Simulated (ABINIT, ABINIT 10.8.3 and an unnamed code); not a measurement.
# Excitons of HgS (Cinnabar): kernels and approximations

Aim: follow the lowest exciton of HgS (Cinnabar) as the mesh is refined.

Calculated with ABINIT 10.8.3 and the unnamed code; PBE and many-body steps on it, plane waves.

## 1. Starting point

The structure is trigonal, space group P3_221 (No. 154). The conventional cell has a = 4.145 Å, b = 4.145 Å, c = 9.496 Å, α = 90.00°, β = 90.00°, γ = 120.00°. Hg has 2 S at 2.37 Å nearest. Nearest to S lie 2 Hg at 2.37 Å. Farther neighbours and most contacts between anions are not listed.

The cell and positions come from the Crystallography Open Database and are kept as given unless a step says otherwise. Spin-orbit coupling is left out unless a step names it.

## 2. Empty states on the mesh, 3×3×2 mesh, 243 bands

This step: ABINIT 10.8.3; DFT, PBE, plane waves, norm-conserving pseudopotentials.

The sums over transitions need many empty states on a uniform mesh; this step solves for them.

The input, run.abi:

```
acell 3*1.0 Angstrom
rprim 
  4.145000000008 -0.000000000002 0.000000000000
  -2.072500000002 3.589675298694 0.000000000000
  0.000000000000 0.000000000000 9.496000000000
ntypat 2
znucl 80 16
natom 6
typat 1 1 1 2 2 2
xred 
  0.719800000000 0.000000000000 0.666666666667
  0.000000000000 0.719800000000 0.333333333333
  0.280200000000 0.280200000000 -0.000000000000
  0.488900000000 0.000000000000 0.166666666667
  0.000000000000 0.488900000000 0.833333333333
  0.511100000000 0.511100000000 0.500000000000
pp_dirpath "pseudos"
pseudos "Hg.upf, S.upf"
ecut 29
ngkpt 3 3 2
nshiftk 1
shiftk 0 0 0
kptopt 1
chksymbreak 0
irdden 1
istwfk *1
nband 243
prtvol 0
optdriver 6
gwr_task "HDIAGO"
paral_kgb 0
occopt 1
indata_prefix "in"
outdata_prefix "out"
tmpdata_prefix "tmp"
```

Run with:

```console
$ OMP_NUM_THREADS=1 mpirun -n 16 abinit run.abi > log
```

The program printed:

```text
.Version 10.8.3 of ABINIT. v10.8.2 released Aug 2026.

 Symmetries : space group P3_2 2 1 (#154); Bravais hP (primitive hexag.)
[... echo of the input left out ...]
== DATASET  1 ==================================================================
-   mpi_nproc: 16, omp_nthreads: 1 (-1 if OMP is not activated)

--- !DatasetInfo
iteration_state: {dtset: 1, }
dimensions: {natom: 6, nkpt: 6, mband: 243, nsppol: 1, nspinor: 1, nspden: 1, mpw: 7195, }
cutoff_energies: {ecut:  29.0, pawecutdg:  -1.0, }
[...]
Direct band gap semiconductor
 Fundamental gap:     1.441 (eV)
   VBM:     5.528 (eV) at k: [ 0.0000E+00,  0.0000E+00,  0.0000E+00]
   CBM:     6.969 (eV) at k: [ 0.0000E+00,  0.0000E+00,  0.0000E+00]
 Direct gap:         1.441 (eV) at k: [ 0.0000E+00,  0.0000E+00,  0.0000E+00]

== END DATASET(S) ==============================================================
================================================================================

 -outvars: echo values of variables after computation  --------
           etotal      0.0000000000E+00
            nband         243
             nkpt           6
          spgroup         154
 [... the other variables as echoed above ...]

 Calculation completed.
```

Wall time 2.2 min (16 MPI ranks of AMD EPYC 7R43, shared host); peak memory 31 GiB.

This step gave:

```yaml
gap: 1.441 eV
k_of_the_valence_top: 0, 0, 0
k_of_the_conduction_bottom: 0, 0, 0
least_direct_gap: 1.441 eV
k_points_computed: 6
lowest_point_of_the_top_converged_band_above_the_valence_top: 64.4087 eV
```

On this mesh the gap is 1.441 eV.

The density comes from a self-consistent run that is not shown.

## 3. Screening, 3×3×2 mesh, 235 bands, screening to 119.7 eV

The RPA dielectric matrix is built and inverted for each q.

This step: RPA screening on PBE, plane waves, norm-conserving pseudopotentials.

Changes to run.abi since step 2:

```diff
@@ -24,10 +24,11 @@
 chksymbreak 0
-irdden 1
 istwfk *1
-nband 243
-prtvol 0
-optdriver 6
-gwr_task "HDIAGO"
-paral_kgb 0
 occopt 1
+irdwfk 1
+optdriver 3
+nband 235
+ecuteps 4.4
+inclvkb 2
+awtr 1
+symchi 1
 indata_prefix "in"
```

The program printed:

```text
.Version 10.8.3 of ABINIT. v10.8.2 released Aug 2026.

 Symmetries : space group P3_2 2 1 (#154); Bravais hP (primitive hexag.)
[... echo of the input left out ...]
== DATASET  1 ==================================================================
-   mpi_nproc: 16, omp_nthreads: 1 (-1 if OMP is not activated)

--- !DatasetInfo
iteration_state: {dtset: 1, }
dimensions: {natom: 6, nkpt: 6, mband: 235, nsppol: 1, nspinor: 1, nspden: 1, mpw: 7195, }
cutoff_energies: {ecut:  29.0, pawecutdg:  -1.0, }
[...]
--------------------------------------------------------------------------------
[... chi0 elements left out ...]
 For q-point:  0.000010 0.000020 0.000030
  dielectric constant =   8.5264
  dielectric constant without local fields =   9.9040

  Average fulfillment of the sum rule on Im[epsilon] for q-point    1 :     73.65  [%]
[... wings left out ...]
  q-point number  2        q = ( 0.333333, 0.000000, 0.000000) [r.l.u.]
--------------------------------------------------------------------------------
[... chi0 elements left out ...]
  Average fulfillment of the sum rule on Im[epsilon] for q-point    2 :     75.01  [%]

 [... 4 further q-points ...]
```

It took 88 s on 16 MPI ranks; peak memory 6.6 GiB.

This step gave:

| Item | Value |
| --- | --- |
| ε∞ with local fields, on this mesh, along the program's q direction | 8.526 |
| the same without local fields | 9.904 |
| plasma frequency | 27.59 eV |
| plane waves in the screening matrix | 425 |

Local fields lower ε∞ by 14 %. On a Γ-centred mesh this coarse the value itself is usually too large, while a short band sum pulls it down.

## 4. Self-energy, 3×3×2 mesh, 235 bands, screening to 119.7 eV

The self-energy is evaluated for the states that the input lists, and the levels follow from it, in one-shot runs by the linearised quasiparticle equation.

This step: G0W0 on PBE, plane waves, norm-conserving pseudopotentials.

Changes to run.abi since step 3:

```diff
@@ -27,8 +27,15 @@
 irdwfk 1
-optdriver 3
+optdriver 4
 nband 235
+gwcalctyp 0
+ecutsigx 29
+symsigma 1
+nkptgw 1
+kptgw 
+  0.0000000000 0.0000000000 0.0000000000
+bdgw 
+  38 42
 ecuteps 4.4
-inclvkb 2
-awtr 1
-symchi 1
+irdscr 1
+ppmodel 1
 indata_prefix "in"
```

The program printed:

```text
.Version 10.8.3 of ABINIT. v10.8.2 released Aug 2026.

 Symmetries : space group P3_2 2 1 (#154); Bravais hP (primitive hexag.)
[... echo of the input left out ...]
== DATASET  1 ==================================================================
-   mpi_nproc: 16, omp_nthreads: 1 (-1 if OMP is not activated)

--- !DatasetInfo
iteration_state: {dtset: 1, }
dimensions: {natom: 6, nkpt: 6, mband: 235, nsppol: 1, nspinor: 1, nspden: 1, mpw: 7195, }
cutoff_energies: {ecut:  29.0, pawecutdg:  -1.0, }
[...]
40   6.969 -14.971 -11.802  -2.465   0.806  -0.240 -14.403   0.568   7.537
       41   8.914 -11.785  -7.668  -3.553   0.818  -0.222 -11.323   0.462   9.376
       42   8.914 -11.785  -7.668  -3.553   0.818  -0.222 -11.323   0.462   9.376

== END DATASET(S) ==============================================================
================================================================================

 -outvars: echo values of variables after computation  --------
           etotal      0.0000000000E+00
            nband         235
             nkpt           6
          spgroup         154
 [... the other variables as echoed above ...]

 Calculation completed.
```

Wall time 12 s (16 MPI ranks); peak memory 3.9 GiB; 3.2 min of CPU time.

Numbers from this step:

```
G0W0 gap on the points computed              : 2.302 eV
starting gap on the mesh                     : 1.441 eV
k of the valence top                         : 0, 0, 0
k of the conduction bottom                   : 0, 0, 0
least direct G0W0 gap on the computed points : 2.302 eV
```

The gap on the mesh goes from 1.44 eV to 2.30 eV, a correction of +0.86 eV.

The gap opens by 0.861 eV; the next steps shift the empty bands rigidly by 0.861 eV.

## 5. Excitons

Optical absorption needs the electron-hole interaction, solved here in a basis of vertical transitions on the mesh.

This step: Bethe-Salpeter equation on PBE with a scissors shift, plane waves, norm-conserving pseudopotentials.

Changes to run.abi since step 4:

```diff
@@ -27,15 +27,17 @@
 irdwfk 1
-optdriver 4
-nband 235
-gwcalctyp 0
-ecutsigx 29
-symsigma 1
-nkptgw 1
-kptgw 
-  0.0000000000 0.0000000000 0.0000000000
-bdgw 
-  38 42
-ecuteps 4.4
+optdriver 99
+bs_calctype 1
+mbpt_sciss 0.861 eV
+bs_loband 31
+nband 46
+bs_exchange_term 1
+bs_coulomb_term 11
+bs_coupling 0
+bs_algorithm 1
+bs_freq_mesh 0 8 0.05 eV
+zcut 0.15 eV
+ecuteps 4
+ecutwfn 14.5
+inclvkb 2
 irdscr 1
-ppmodel 1
 indata_prefix "in"
```

The program printed:

```text
.Version 10.8.3 of ABINIT. v10.8.2 released Aug 2026.

 Symmetries : space group P3_2 2 1 (#154); Bravais hP (primitive hexag.)
[... echo of the input left out ...]
== DATASET  1 ==================================================================
-   mpi_nproc: 16, omp_nthreads: 1 (-1 if OMP is not activated)

--- !DatasetInfo
iteration_state: {dtset: 1, }
dimensions: {natom: 6, nkpt: 6, mband: 46, nsppol: 1, nspinor: 1, nspden: 1, mpw: 2551, }
cutoff_energies: {ecut:  14.5, pawecutdg:  -1.0, }
electrons: {nelect:   7.80000000E+01, charge:   0.00000000E+00, occopt:   1.00000000E+00, tsmear:   1.00000000E-02, }

 Exciton: Calculation of dielectric properties by solving the Bethe-Salpeter equation
 in frequency domain and reciprocal space on a transitions basis set.
 Based on a program developed by L. Reining, V. Olevano, F. Sottile,
 S. Albrecht, and G. Onida. Incorporated in ABINIT by M. Giantomassi.

.Using double precision arithmetic ; gwpc =  8

[... cell and pseudopotentials left out ...]
--------------------------------------------------------------------------------

 ==== K-mesh for the wavefunctions ====
 Number of points in the irreducible wedge :     6
[... list of points left out ...]
 Together with  6 symmetry operations and time-reversal symmetry
 yields    18 points in the full Brillouin Zone.

 ==== Q-mesh for the screening function ====
 Number of points in the irreducible wedge :     6
[... list of points left out ...]
 Together with  6 symmetry operations and time-reversal symmetry
 yields    18 points in the full Brillouin Zone.

 vcoul_init : cutoff-mode = AUXILIARY_FUNCTION
 q-points for optical limit:   1
     1)      0.000010    0.000020    0.000030
 setmesh: FFT mesh size selected  =    18x   18x   48
          total number of points  =        15552

 ==== Fundamental parameters for the solution of the Bethe-Salpeter equation: ====
 Algorithm: Direct diagonalization.
 Dimension of the v, W matrices,  npweps  = 389
 Cutoff for the wavefunctions,    npwwfn  = 2551
 Number of k-points in the IBZ,   nkibz   = 6
 Highest empty band included,     nband   = 46
 === Spin UP ===
 Number of resonant transitions          1134
 Lowest occupied state                   31
 Highest occupied state                  39
 Lowest unoccupied state                 40
 Highest unoccupied state                46
 Minimum frequency [eV]           Emin    =   0.00
 Maximum frequency [eV]           Emax    =   8.00
 Frequency step [eV]              dE      =   0.05
 Lorentzian broadening [eV]       eta     =   0.15
 RPA L0 with KS energies and KS wavefunctions
 Scissors operator energy [eV] =          0.86
 Local fields effects (v term) included
 Excitonic effects (W term) included
 Full W_GG' included
 W is read from an external SCR file
 Resonant-only calculation (Hermitian case)

 Calculating epsilon_Macro(q-->0,w), along the following directions:
 q = (  1.079628  0.000000  0.000000) [r.l.u.]
 q = (  0.000000  1.079628  0.000000) [r.l.u.]
 q = (  0.000000  0.000000  2.856010) [r.l.u.]
 q = (  1.246647 -0.623324  0.000000) [r.l.u.]
 q = ( -0.000000  1.079628  0.000000) [r.l.u.]
 q = (  0.000000  0.000000  2.856010) [r.l.u.]
 Number of electrons calculated from density =   77.9269; Expected =   78.0000
 average of density, n =  0.081728
 r_s =    1.4295
 omega_plasma =   27.5766 [eV]

. Writing resonant excitonic Hamiltonian on file out_BSR; file size=   0.01 [Gb].
 Direct diagonalization of the resonant excitonic Hamiltonian, Matrix size= 1134
. Using LAPACK sequential version.
 Excitonic eigenvalues in eV up to n=   32
   2.05005   2.06524   2.36472   2.95891   2.97480   2.97726   2.98281   3.03922
   3.03934   3.29342   3.30160   3.31674   3.31962   3.32985   3.34007   3.34292
   3.34701   3.35334   3.36129   3.37750   3.38147   3.42652   3.47809   3.49602
   3.54087   3.56660   3.56764   3.58144   3.58490   3.58580   3.63423   3.63927

 First excitonic eigenvalue=    2.05 [eV]
 Last  excitonic eigenvalue=   14.92 [eV]

 GW  direct gap       2.30  0.00 [eV]
 EXC direct gap       2.05  0.00 [eV]
 EXC binding energy   0.25  0.00 [eV]

 Excitonic eigenvalues up to the GW energy gap [eV]
  1 (  2.05  0.00)
  2 (  2.07  0.00)

 Macroscopic dielectric function:
 omega [eV] <KS_RPA_nlf>  <GW_RPA_nlf>  <BSE>
   0.0000   8.7749   0.0000   7.3809   0.0000   7.9442   0.0000
   0.0500   8.7763   0.0084   7.3816   0.0043   7.9452   0.0059
   0.1000   8.7805   0.0169   7.3837   0.0086   7.9482   0.0118
   0.1500   8.7875   0.0254   7.3873   0.0129   7.9531   0.0178
   0.2000   8.7973   0.0340   7.3923   0.0173   7.9600   0.0238
   0.2500   8.8100   0.0427   7.3987   0.0216   7.9688   0.0299
   0.3000   8.8255   0.0516   7.4066   0.0260   7.9797   0.0360
   0.3500   8.8440   0.0606   7.4160   0.0305   7.9927   0.0422
   0.4000   8.8655   0.0698   7.4268   0.0350   8.0077   0.0485
   0.4500   8.8901   0.0792   7.4392   0.0395   8.0248   0.0549

 Writing KS-RPA macroscopic dielectric function without local fields to file: out_RPA_NLF_MDF
 Writing GW-RPA macroscopic dielectric function without local fields to file: out_GW_NLF_MDF
 Writing EXC Macroscopic dielectric function to file: out_EXC_MDF

== END DATASET(S) ==============================================================
================================================================================

 -outvars: echo values of variables after computation  --------
           etotal      0.0000000000E+00
            nband          46
             nkpt           6
          spgroup         154
 [... the other variables as echoed above ...]

 Calculation completed.
```

Elapsed: 27 s, on 16 MPI ranks; peak memory 2.1 GiB.

This step gave:

```
direct gap of the transition levels                            : 2.302 eV
transitions in the window                                      : 1134
first strong exciton (over a fiftieth of the strongest listed) : 2.050 eV
lowest state                                                   : 2.050 eV
binding of the lowest state below the direct gap               : 0.2519 eV
Coulomb term of one mesh cell                                  : 0.3514 eV
```

The binding is 0.72 times the screened Coulomb term of one mesh cell (0.35 eV), so it is not shown settled.

The lowest state lies at 2.050 eV, 0.252 eV under the direct gap.

Lines within 3 meV are set at the lowest of them, and the highest group, which the list may cut short, is left out. Exciton lines, with heights relative to the strongest:

| position (eV) | lines merged | oscillator strength, relative |
| --- | --- | --- |
| 2.050 | 1 | 17 |
| 2.065 | 1 | 17 |
| 2.365 | 1 | 35 |
| 2.959 | 1 | 2.2 |
| 2.975 | 2 | 45 |
| 2.983 | 1 | 4.4 |
| 3.039 | 2 | 100 |
| 3.293 | 1 | 69 |
| 3.302 | 1 | 38 |
| 3.317 | 2 | 58 |
| 3.330 | 1 | 83 |

Mean over the three Cartesian directions of q; broadening 0.15 eV; transition window only. Limits: finite bands, cutoff and mesh; no spin-orbit coupling; coarse k mesh; exciton not shown settled in the k mesh. ε₂ against photon energy; read off at these points:

| photon energy (eV) | BSE | no electron-hole interaction | Kohn-Sham, no shift |
| --- | --- | --- | --- |
| 0.000 | 0 | 0 | 0 |
| 0.250 | 0.0298 | 0.0216 | 0.0428 |
| 0.500 | 0.0613 | 0.0442 | 0.0889 |
| 0.750 | 0.0966 | 0.0686 | 0.143 |
| 1.000 | 0.138 | 0.0963 | 0.216 |
| 1.250 | 0.192 | 0.129 | 0.348 |
| 1.500 | 0.268 | 0.170 | 0.575 |
| 1.750 | 0.407 | 0.226 | 0.823 |
| 2.000 | 0.825 | 0.315 | 0.951 |
| 2.250 | 1.00 | 0.532 | 1.78 |
| 2.500 | 1.18 | 0.699 | 3.51 |
| 2.750 | 1.77 | 0.881 | 8.35 |
| 3.000 | 4.28 | 1.29 | 11.7 |
| 3.250 | 8.53 | 2.83 | 14.3 |
| 3.500 | 13.5 | 5.74 | 16.2 |
| 3.750 | 16.1 | 9.70 | 18.2 |
| 3.850 | 17.4 | 11.5 | 18.7 |
| 4.000 | 17.0 | 12.3 | 17.5 |
| 4.150 | 19.1 | 15.1 | 16.2 |
| 4.250 | 18.3 | 15.1 | 13.9 |
| 4.500 | 16.6 | 18.2 | 9.04 |
| 4.700 | 14.9 | 18.7 | 9.25 |
| 4.750 | 14.5 | 18.6 | 8.91 |
| 5.000 | 8.02 | 16.5 | 6.04 |
| 5.250 | 6.61 | 11.3 | 7.51 |
| 5.500 | 5.25 | 9.08 | 7.03 |
| 5.750 | 4.49 | 6.96 | 7.77 |
| 6.000 | 5.40 | 6.41 | 8.30 |
| 6.250 | 5.89 | 8.30 | 6.20 |
| 6.500 | 6.23 | 6.78 | 4.47 |
| 6.750 | 5.66 | 8.80 | 3.43 |
| 7.000 | 5.14 | 6.68 | 3.76 |
| 7.250 | 3.89 | 5.33 | 3.09 |
| 7.500 | 3.43 | 3.73 | 2.51 |
| 7.750 | 3.35 | 3.69 | 2.90 |

## 6. Triplet (no exchange term)

Changes to run.abi since step 5:

```diff
@@ -30,5 +30,5 @@
 mbpt_sciss 0.861 eV
-bs_loband 31
-nband 46
-bs_exchange_term 1
+bs_loband 33
+nband 43
+bs_exchange_term 0
 bs_coulomb_term 11
@@ -36,3 +36,3 @@
 bs_algorithm 1
-bs_freq_mesh 0 8 0.05 eV
+bs_freq_mesh 0 6 0.05 eV
 zcut 0.15 eV
```

The program printed:

```text
.Version 10.8.3 of ABINIT. v10.8.2 released Aug 2026.

 Symmetries : space group P3_2 2 1 (#154); Bravais hP (primitive hexag.)
[... echo of the input left out ...]
== DATASET  1 ==================================================================
-   mpi_nproc: 16, omp_nthreads: 1 (-1 if OMP is not activated)

--- !DatasetInfo
iteration_state: {dtset: 1, }
dimensions: {natom: 6, nkpt: 6, mband: 43, nsppol: 1, nspinor: 1, nspden: 1, mpw: 2551, }
cutoff_energies: {ecut:  14.5, pawecutdg:  -1.0, }
electrons: {nelect:   7.80000000E+01, charge:   0.00000000E+00, occopt:   1.00000000E+00, tsmear:   1.00000000E-02, }

 Exciton: Calculation of dielectric properties by solving the Bethe-Salpeter equation
 in frequency domain and reciprocal space on a transitions basis set.
 Based on a program developed by L. Reining, V. Olevano, F. Sottile,
 S. Albrecht, and G. Onida. Incorporated in ABINIT by M. Giantomassi.

.Using double precision arithmetic ; gwpc =  8

[... cell and pseudopotentials left out ...]
--------------------------------------------------------------------------------

 ==== K-mesh for the wavefunctions ====
 Number of points in the irreducible wedge :     6
[... list of points left out ...]
 Together with  6 symmetry operations and time-reversal symmetry
 yields    18 points in the full Brillouin Zone.

 ==== Q-mesh for the screening function ====
 Number of points in the irreducible wedge :     6
[... list of points left out ...]
 Together with  6 symmetry operations and time-reversal symmetry
 yields    18 points in the full Brillouin Zone.

 vcoul_init : cutoff-mode = AUXILIARY_FUNCTION
 q-points for optical limit:   1
     1)      0.000010    0.000020    0.000030
 setmesh: FFT mesh size selected  =    18x   18x   48
[...]
q = (  0.000000  0.000000  2.856010) [r.l.u.]
 Number of electrons calculated from density =   77.9269; Expected =   78.0000
 average of density, n =  0.081728
 r_s =    1.4295
 omega_plasma =   27.5766 [eV]

. Writing resonant excitonic Hamiltonian on file out_BSR; file size=   0.00 [Gb].
 Direct diagonalization of the resonant excitonic Hamiltonian, Matrix size= 504
. Using LAPACK sequential version.
 Excitonic eigenvalues in eV up to n=   32
   2.00234   2.01756   2.32410   2.91955   2.93012   2.93423   2.93916   3.00151
   3.00278   3.23232   3.23535   3.25720   3.29442   3.30350   3.30781   3.31799
   3.33458   3.33643   3.34554   3.36491   3.37390   3.38429   3.39910   3.42157
   3.49359   3.52823   3.52994   3.56076   3.57129   3.57595   3.60223   3.61293

 First excitonic eigenvalue=    2.00 [eV]
 Last  excitonic eigenvalue=   10.11 [eV]

 GW  direct gap       2.30  0.00 [eV]
 EXC direct gap       2.00  0.00 [eV]
 EXC binding energy   0.30  0.00 [eV]

 Excitonic eigenvalues up to the GW energy gap [eV]
  1 (  2.00  0.00)
  2 (  2.02  0.00)

 Macroscopic dielectric function:
 omega [eV] <KS_RPA_nlf>  <GW_RPA_nlf>  <BSE>
   0.0000   7.9357   0.0000   6.6348   0.0000   7.6640   0.0000
   0.0500   7.9370   0.0082   6.6354   0.0041   7.6651   0.0067
   0.1000   7.9411   0.0164   6.6375   0.0082   7.6684   0.0135
[...]
0.4000   8.0233   0.0676   6.6787   0.0334   7.7361   0.0552
   0.4500   8.0471   0.0767   6.6905   0.0378   7.7555   0.0625

 Writing KS-RPA macroscopic dielectric function without local fields to file: out_RPA_NLF_MDF
 Writing GW-RPA macroscopic dielectric function without local fields to file: out_GW_NLF_MDF
 Writing EXC Macroscopic dielectric function to file: out_EXC_MDF

== END DATASET(S) ==============================================================
================================================================================

 -outvars: echo values of variables after computation  --------
           etotal      0.0000000000E+00
            nband          43
             nkpt           6
          spgroup         154
 [... the other variables as echoed above ...]

 Calculation completed.
```

Wall time 14 s (16 MPI ranks); peak memory 1.9 GiB; 3.5 min of CPU time.

The lowest triplet lies at 2.002 eV; without spin-orbit coupling triplets are dark, so no spectrum is read.

[end of part 1 of 3]

[Paths, hosts, dates, memory and timing lines, banners, echoed tables and standing remarks are left out of the program output.]

[Logs are printed without paths, hosts, clocks, repeated set-up lines and the standing remarks that a program may print on its own settings, such as how far it seeks lower states.]

[Runs of the session that timed out or met a known fault of the program may be left out.]

[Hosts, paths, dates, database ids (printed as entryN), source tags and the programs' standing remarks are cut or masked in the printed files.]

[G0W0 gaps are taken among the corrected bands and points alone; a level outside them can change the order at an edge.]

[Where the unnamed code stands beside ABINIT at settings called matched, ABINIT's density can come from a denser mesh and the files from another edition; pairs whose starting gaps differed by over 0.03 eV were left out, so agreement reads better than it is.]
